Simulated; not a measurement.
# Bands by layer and vacuum level of the (110) face of bcc Cs (4-atom slab), part 3 of 3

Wanted: the bands by layer, the work function or ionisation potential, and valence spectra of the (110) face of bcc Cs (4-atom slab).

DFT, r2SCAN, plane-wave PAW, default files, scalar-relativistic.

So far, work function, upper face (eV): step 3 (relaxing the atoms) 2.06; step 4 (bands by layer) 2.06.

## Step 5: With spin–orbit coupling

This step: DFT, r2SCAN, plane-wave PAW, default files, with spin-orbit coupling.

Spin–orbit coupling splits and shifts levels of heavy atoms, so the bands are solved again with spinors.

input.yaml reads:

```yaml
crystal:
  lattice:
    - [5.2541761248, 0.0, 0.0]
    - [-7.0055681663, 4.9536847565, 0.0]
    - [0.0, 0.0, 26.8700505244]
  atoms:
    - { symbol: Cs, position: [0.0, 0.0, 0.7455344485] }
    - { symbol: Cs, position: [0.0, 0.5, 0.579828969] }
    - { symbol: Cs, position: [0.0, 0.0, 0.420171031] }
    - { symbol: Cs, position: [0.0, 0.5, 0.2544655515] }
kpoints:
  mp_grid: { grid: [12, 12, 1] }
  band_path:
    path:
      - [[0.5, 0.0, 0.0], [0.0, 0.0, 0.0], [0.0, 0.5, 0.0]]
      - [[0.5, 0.5, 0.0], [0.0, 0.0, 0.0], [0.5, -0.5, 0.0]]
    npoints: 15
scf:
  occupations: { method: fermi_dirac, width: 0.05 }
  n_extra_bands: 16
hamiltonian:
  xc: r2scan
  pseudopotentials: { kind: paw_fr }
output:
  forces: true
  write_potential: true
  volumetric_format: []
  fatbands: true
magnetization:
  noncollinear: true
  spin_orbit: true
```

Run with:

```
dft run input.yaml --threads 2 --pin off --max-ram 4096MiB --backend cpu --events-out ev --progress --plain --runs-dir out
```

Numbers of over 12 decimals in the logs are rounded to 6 here.

The log of the run:

```text
scf.n_extra_bands = 16 over 36 filled bands (N_el = 36.0): the run solves 52 bands
Engine: dft, aarch64-unknown-linux-gnu
Pseudopotentials: kind: paw_fr
Pseudopotential: Cs, paw_fr, valence charge 9, recommended cutoff 500 eV (meta_gga), Cs.paw#standard-fr
Functional definition: r2SCAN
  parameter k0 = 0.174
  parameter k1 = 0.065
  parameter a1 = 4.9479
  exchange = r2scan_x(k0 = k0, k1 = k1, a1 = a1)
  correlation = r2scan_c
non-collinear run that drives no moment, with spin-orbit: no starting moment large enough to seed its density (crystal.atoms[].spin), no starting occupations that ask for one, no magnetisation constraint and no magnetic field, so the semilocal B_xc is pinned to zero
Error: memory limit exceeded: the `energy derivatives` phase needs 4.04 GiB against the run's memory maximum of 4.00 GiB; largest carriers: wavefunctions 1.18 GiB, converged xc re-evaluation 0.78 GiB, ion tables 0.66 GiB, density mixer 0.43 GiB, unmodelled-tail allowance 0.30 GiB; this run sums exchange and correlation above basis.xc_grid: 1 (its plan line states the level, which a resume's fixed deck keeps): xc box  [...]
with nothing else changed it takes a maximum of at least 4.05 GiB, with nothing to spare, and 4.45 GiB leaves up to a tenth: --max-ram 4.45GiB where that set the maximum, else more of the term that did, and with no share typed, where 4.45 GiB is over 0.88 of the host's memory or its container's limit, a share of 0.88 or more that holds the maximum too (--max-ram-frac F), where one does; The budget is ten elevenths of [...]
```

It took 0.47 s on 2 threads of Arm Neoverse V2, shared host; peak memory 0.3 GiB.

The run ended with an error.

The program's message: “Error: memory limit exceeded: the `energy derivatives` phase needs 4.04 GiB against the run's memory maximum of 4.00 GiB; largest carriers: wavefunctions 1.18 GiB, converged xc re-evaluation 0.78 GiB, …”

## Step 6: Before relaxation

This step: DFT, r2SCAN, plane-wave PAW, default files, scalar-relativistic.

The unrelaxed cell shows how much of the result comes from relaxation.

input.yaml reads:

```yaml
crystal:
  lattice:
    - [5.2541761248, 0.0, 0.0]
    - [-7.0055681663, 4.9536847565, 0.0]
    - [0.0, 0.0, 26.8700505244]
  atoms:
    - { symbol: Cs, position: [0.0, 0.0, 0.739486906] }
    - { symbol: Cs, position: [0.0, 0.5, 0.579828969] }
    - { symbol: Cs, position: [0.0, 0.0, 0.420171031] }
    - { symbol: Cs, position: [0.0, 0.5, 0.260513094] }
kpoints:
  mp_grid: { grid: [12, 12, 1] }
scf:
  occupations: { method: fermi_dirac, width: 0.05 }
  n_extra_bands: 8
hamiltonian:
  xc: r2scan
  pseudopotentials: { kind: paw }
output:
  forces: true
  write_potential: true
  volumetric_format: []
  efg: { contact_densities: true }
  dos:
    projected: true
    de: 0.05
    e_range: [-30, 12]
    method: { smearing: { sigma: 0.15, scheme: gaussian } }
  eigenstates:
    kpoints:
      - [0.5, 0.0, 0.0]
      - [0.45833333, 0.0, 0.0]
      - [0.41666667, 0.0, 0.0]
      - [0.375, 0.0, 0.0]
      - [0.33333333, 0.0, 0.0]
      - [0.29166667, 0.0, 0.0]
      # [... 32 more points ...]
      - [0.05, 0.05, 0.0]
      - [0.025, 0.025, 0.0]
    e_range: [-8.0, 4.0]
    unfold:
      supercell_matrix: [[1, 0, 0], [0, 1, 0], [0, 0, 1]]
      layers:
        axis: 3
        edges: [0.111648, 0.340342, 0.460086, 0.539914, 0.659658, 0.888352]
```

The log of the run:

```text
[...]
Crystal: 4 atoms, lattice volume = 699.361 Å³
Basis set: ecut = 500 eV, 17765 PW (Γ), exchange–correlation on 160×256×800 points (64 copies of the dense FFT grid, shifted against one another)
Bands: 26, of which v1, the nominal top of the filled ones, is band 18 counted from 1 (17 counted from 0)
Symmetry: 8 space group operations
[...]
k-points: 43 of 144
[...]
SCF iter   1: F=—  HF=-22743.451170 eV  |F-HF|=—  |Δ(HF+E_count)|=         —  Δρ=1.69e-3  dr2=4.13e-2  dr2_τ=6.37e-4  ethr=1.77e-3  ⟨swp⟩=11.3  Hψ=7289  notcnv=0
[...]
SCF iter   7: F=-22743.458645 eV  HF=-22743.458645 eV  |F-HF|=2.05e-8  |Δ(HF+E_count)|=   2.17e-7  Δρ=1.22e-6  dr2=4.57e-8  dr2_τ=7.59e-10  ethr=2.78e-10  ⟨swp⟩=16.5  Hψ=9737  notcnv=0
SCF 1 converged in 7 iterations: F = -22743.458645 eV  dr2 = 4.57e-8
[...]
SCF converged after 7 iterations
Free energy (F): -22743.458645 eV
[...]
Internal energy: -22743.418994 eV  (E = F + TS)
E sigma→0 (E₀):  -22743.438820 eV
Entropy (-TS):   -0.039652 eV (-9.913 meV/atom)
Fermi energy:    0.894320 eV
[...]
--- Forces (eV/Å), atoms counted from 1 ---
  atom   1  Cs     0.00000000     0.00000000     0.02990150
  atom   2  Cs     0.00000000     0.00000000     0.00805977
  atom   3  Cs     0.00000000     0.00000000    -0.00805977
  atom   4  Cs     0.00000000     0.00000000    -0.02990150
  max |Σ_I F_I| component: 3.47e-18 eV/Å
[...]
atom   1  Cs V_zz =    +2.023038   η = 0.3790   by run symmetry: allowed
            electrostatic potential = -9364.597305 V   contact ρ = 1899516.626593 e/Å³
  atom   2  Cs V_zz =    -0.519515   η = 0.2756   by run symmetry: allowed
            electrostatic potential = -9364.816678 V   contact ρ = 1899515.602951 e/Å³
  atom   3  Cs V_zz =    -0.519515   η = 0.2756   by run symmetry: allowed
            electrostatic potential = -9364.816678 V   contact ρ = 1899515.602951 e/Å³
  atom   4  Cs V_zz =    +2.023038   η = 0.3790   by run symmetry: allowed
            electrostatic potential = -9364.597305 V   contact ρ = 1899516.626593 e/Å³
--- Band table (eV; the first three rows and the last of 43) ---
  k-point 0: bands = [... 14 lower, -10.2523, -10.2518, -0.8081, -0.4912, 0.0245, 0.6160, 1.5337, 1.7808, ... 4 higher]
  k-point 1: bands = [... 14 lower, -10.2562, -10.2551, -0.7462, -0.4313, 0.0825, 0.6741, 1.5534, 1.8096, ... 4 higher]
  k-point 2: bands = [... 14 lower, -10.2631, -10.2585, -0.5653, -0.2572, 0.2498, 0.8398, 1.6076, 1.8893, ... 4 higher]
  k-point 42: bands = [... 14 lower, -10.3152, -10.2708, 1.0798, 1.3399, 1.5099, 1.5415, 1.5536, 1.5637, ... 4 higher]
```

Run time: 1.9 min. Hardware: 2 threads; peak memory 3.4 GiB; 3.7 min of CPU time.

Numbers from this step:

* free energy: -22743.4586 eV
* energy at zero smearing: -22743.4388 eV
* smearing term TS: 0.03965 eV
* Fermi energy: 0.8943 eV
* share of occupied states in no projected shell: 0.005 of the occupied states in the window
* DOS at the Fermi level: 4.796 states/eV/cell
* work function, upper face: 2.057 eV
* work function, lower face: 2.057 eV

A(k,E), total over k along the path and E. Zero: Fermi level.

Values in eV⁻¹, 12 rows by 16 columns, each cell a mean:
```
6.1 8.0 4.7 2.9 2.8 4.1 5.3 5.4 4.4 5.6 6.4 5.3 2.8 2.9 3.4 5.2
3.3 2.6 1.8 0.9 0.9 1.8 4.5 3.4 2.2 2.8 4.1 2.0 1.1 0.7 1.5 3.7
0.1 0.3 2.3 1.8 1.9 2.4 0.9 1.3 2.4 1.6 0.3 2.2 1.8 2.0 2.2 1.5
0.0 0.0 0.8 2.4 2.2 1.0 0.1 0.1 0.1 0.1 0.0 0.4 2.2 2.1 1.6 0.1
0.0 0.0 0.0 0.3 0.4 0.0 0.0 0.0 0.0 0.0 0.0 0.0 0.2 0.5 0.1 0.0
0.0 0.0 0.0 0.0 0.0 0.0 0.0 0.0 0.0 0.0 0.0 0.0 0.0 0.0 0.0 0.0
0.0 0.0 0.0 0.0 0.0 0.0 0.0 0.0 0.0 0.0 0.0 0.0 0.0 0.0 0.0 0.0
0.0 0.0 0.0 0.0 0.0 0.0 0.0 0.0 0.0 0.0 0.0 0.0 0.0 0.0 0.0 0.0
0.0 0.0 0.0 0.0 0.0 0.0 0.0 0.0 0.0 0.0 0.0 0.0 0.0 0.0 0.0 0.0
0.0 0.0 0.0 0.0 0.0 0.0 0.0 0.0 0.0 0.0 0.0 0.0 0.0 0.0 0.0 0.0
0.0 0.0 0.0 0.0 0.0 0.0 0.0 0.0 0.0 0.0 0.0 0.0 0.0 0.0 0.0 0.0
0.0 0.0 0.0 0.0 0.0 0.0 0.0 0.0 0.0 0.0 0.0 0.0 0.0 0.0 0.0 0.0
```
Columns: k along the path (Å⁻¹) from 0 to 3.9 (not evenly spaced); rows upwards: E (eV) from -7.7 to 1.29.

Peaks of A(k,E) at the labelled points: for each region the eleven nearest the zero at most, each over 6 % of that point's highest, and the highest may be left out; weight and spread sum the levels within three half widths or 0.3 eV, so near peaks share levels. Peaks of the spectral function, the first 40 of 60 rows:

| point | weight on | E (eV) | A (1/eV) | weight near the peak | rms spread of levels (eV) |
| --- | --- | --- | --- | --- | --- |
| (½,0) | total | 0.18 | 6.867 | 2 | 0.13 |
| (½,0) | total | 0.44 | 8.131 | 6 | 0.175 |
| (½,0) | total | 0.66 | 23.47 | 6 | 0.099 |
| (½,0) | top | 0.18 | 1.197 | 0.555 | 0.119 |
| (½,0) | top | 0.44 | 2.818 | 1.424 | 0.158 |
| (½,0) | top | 0.66 | 5.224 | 1.353 | 0.105 |
| (½,0) | middle | 0.18 | 1.171 | 0.189 | 0.062 |
| (½,0) | middle | 0.64 | 2.791 | 0.831 | 0.079 |
| (½,0) | middle | 0.78 | 2.635 | 0.819 | 0.074 |
| Γ | total | -1.7 | 6.55 | 1 | 0 |
| Γ | total | -1.38 | 6.525 | 1 | 0 |
| Γ | total | -0.86 | 6.277 | 1 | 0 |
| Γ | total | -0.28 | 6.471 | 1 | 0 |
| Γ | total | 0.64 | 6.709 | 2 | 0.124 |
| Γ | total | 0.88 | 6.664 | 2 | 0.124 |
| Γ | top | -1.7 | 1.101 | 0.163 | 0 |
| Γ | top | -1.38 | 2.268 | 0.353 | 0 |
| Γ | top | -0.86 | 1.986 | 0.318 | 0 |
| Γ | top | -0.28 | 1.295 | 0.198 | 0 |
| Γ | top | 0.64 | 2.044 | 0.647 | 0.123 |
| Γ | top | 0.88 | 2.261 | 0.647 | 0.123 |
| Γ | middle | -1.7 | 1.293 | 0.202 | 0 |
| Γ | middle | -1.38 | 0.092 | 0.008 | 0 |
| Γ | middle | -0.86 | 1.09 | 0.176 | 0 |
| Γ | middle | -0.28 | 0.28 | 0.042 | 0 |
| Γ | middle | 0.64 | 0.605 | 0.128 | 0.111 |
| Γ | middle | 0.88 | 0.267 | 0.128 | 0.111 |
| (0,½) | total | 0.04 | 14.23 | 4 | 0.071 |
| (0,½) | total | 0.18 | 14.29 | 4 | 0.071 |
| (0,½) | total | 0.84 | 13.5 | 4 | 0.117 |
| (0,½) | total | 1.08 | 13.25 | 4 | 0.117 |
| (0,½) | top | 0.04 | 2.06 | 0.906 | 0.063 |
| (0,½) | top | 0.18 | 4.416 | 0.906 | 0.063 |
| (0,½) | top | 0.84 | 4.498 | 1.32 | 0.117 |
| (0,½) | top | 1.08 | 4.293 | 1.32 | 0.117 |
| (0,½) | middle | 0.04 | 3.385 | 0.544 | 0.024 |
| (0,½) | middle | 0.84 | 2.094 | 0.543 | 0.115 |
| (0,½) | middle | 1.08 | 1.504 | 0.543 | 0.115 |
| (½,½) | total | 0.04 | 14.23 | 4 | 0.071 |
| (½,½) | total | 0.18 | 14.29 | 4 | 0.071 |

From the Fermi level. Planar mean, electrostatic potential against z:

z (Å), planar mean, electrostatic potential (eV) and a bar from the least value:
```
        0       2.06 ##############################
        1       2.06 ##############################
        2       2.05 ##############################
        3       2.02 ##############################
        4       1.88 #############################
        5       1.39 ###########################
        6      -0.83 ################
        7      -4.03 
        8      -0.49 #################
        9       1.67 ############################
       10       0.69 #######################
       11      -3.66 ##
       12      -2.18 #########
       13       1.44 ###########################
       14       1.28 ##########################
       15      -2.79 ######
       16      -3.37 ###
       17       1.00 #########################
       18       1.61 ############################
       19      -1.26 ##############
       20      -4.00 
       21      -0.21 ###################
       22       1.49 ###########################
       23       1.91 #############################
       24       2.02 ##############################
       25       2.05 ##############################
       26       2.06 ##############################
```

Levels are drawn here with a half width of 0.05 eV, so heights of A(k,E) don't compare between steps with other widths.

Side by side:

| quantity | this run | base run | difference |
| --- | --- | --- | --- |
| work function, upper face (eV) | 2.0573 | 2.064 | -0.00670 |
| work function, lower face (eV) | 2.0573 | 2.064 | -0.00670 |
| DOS at the Fermi level (states/eV/cell) | 4.7957 | 4.7333 | 0.0624 |

## Step 7: Another try

In this try the input is made faulty on purpose, to show what that does.

This step: DFT, r2SCAN, plane-wave PAW, default files, scalar-relativistic; changed: scf.max_iter = 75.

input.yaml reads:

```yaml
crystal:
  lattice:
    - [5.2541761248, 0.0, 0.0]
    - [-7.0055681663, 4.9536847565, 0.0]
    - [0.0, 0.0, 26.8700505244]
  atoms:
    - { symbol: Cs, position: [0.0, 0.0, 0.7455344485] }
    - { symbol: Cs, position: [0.0, 0.5, 0.579828969] }
    - { symbol: Cs, position: [0.0, 0.0, 0.420171031] }
    - { symbol: Cs, position: [0.0, 0.5, 0.2544655515] }
kpoints:
  mp_grid: { grid: [12, 12, 1] }
scf:
  n_extra_bands: 8
  max_iter: 75
hamiltonian:
  xc: r2scan
  pseudopotentials: { kind: paw }
output:
  forces: true
  write_potential: true
  volumetric_format: []
  dos:
    projected: true
    de: 0.05
    e_range: [-30, 12]
    method: { smearing: { sigma: 0.15, scheme: gaussian } }
```

The log of the run:

```text
Error: YAML parse error: `scf.occupations.method` is required: fixed only where the cell keeps a band gap throughout the run, explicit beside scf.occupations.values (under evaluate: without them), else a smearing such as fermi_dirac (scf.occupations.width is optional; its entry in the input reference gives the default)
```

It took 0.02 s on 2 threads; peak memory 0.023 GiB.

The run ended with an error.

The program's message: “Error: YAML parse error: `scf.occupations.method` is required: fixed only where the cell keeps a band gap throughout the run, explicit beside scf.occupations.values (under evaluate: without them), els …”

The change that led to it: scf.occupations = null.

## Step 8: Outcome

```yaml
work_function: 2.06 eV
```

The Fermi level of the (110) face of bcc Cs (4-atom slab) lies 2.06 eV below the vacuum. At 1486.7 eV the valence spectrum has its highest listed peak within 13 eV at 11.3 eV (Cs 5p). The shell named is the one with most of the intensity, cross sections included, not always the one with most states there. In the main run, from 1486.7 eV towards hard X-rays the Cs 5s share grows by 12 points, as its cross section falls more slowly with photon energy than those of the shells it gains on. With the starting positions, the work function stays within 0.02 eV. Small or evenly spaced maxima in the DOS and spectra can be ripples of the k-mesh or the slab's few quantum-well levels. Spin–orbit coupling is left out, which matters for the heavy atoms here. The slab's own atoms span 13.2 Å, so bulk bands appear as a few quantum-well levels, and states of the two faces can mix.

[Logs are printed without paths, hosts, clocks, repeated set-up lines and the standing remarks that a program may print on its own settings, such as how far it seeks lower states.]

[Hosts, paths, dates, database ids (printed as entryN), source tags and the programs' standing remarks are cut or masked in the printed files.]

[Maps of the electrostatic potential energy from the program leave out the sawtooth potential of an applied field or a dipole correction, so their vacuum need not be flat; work functions include it.]
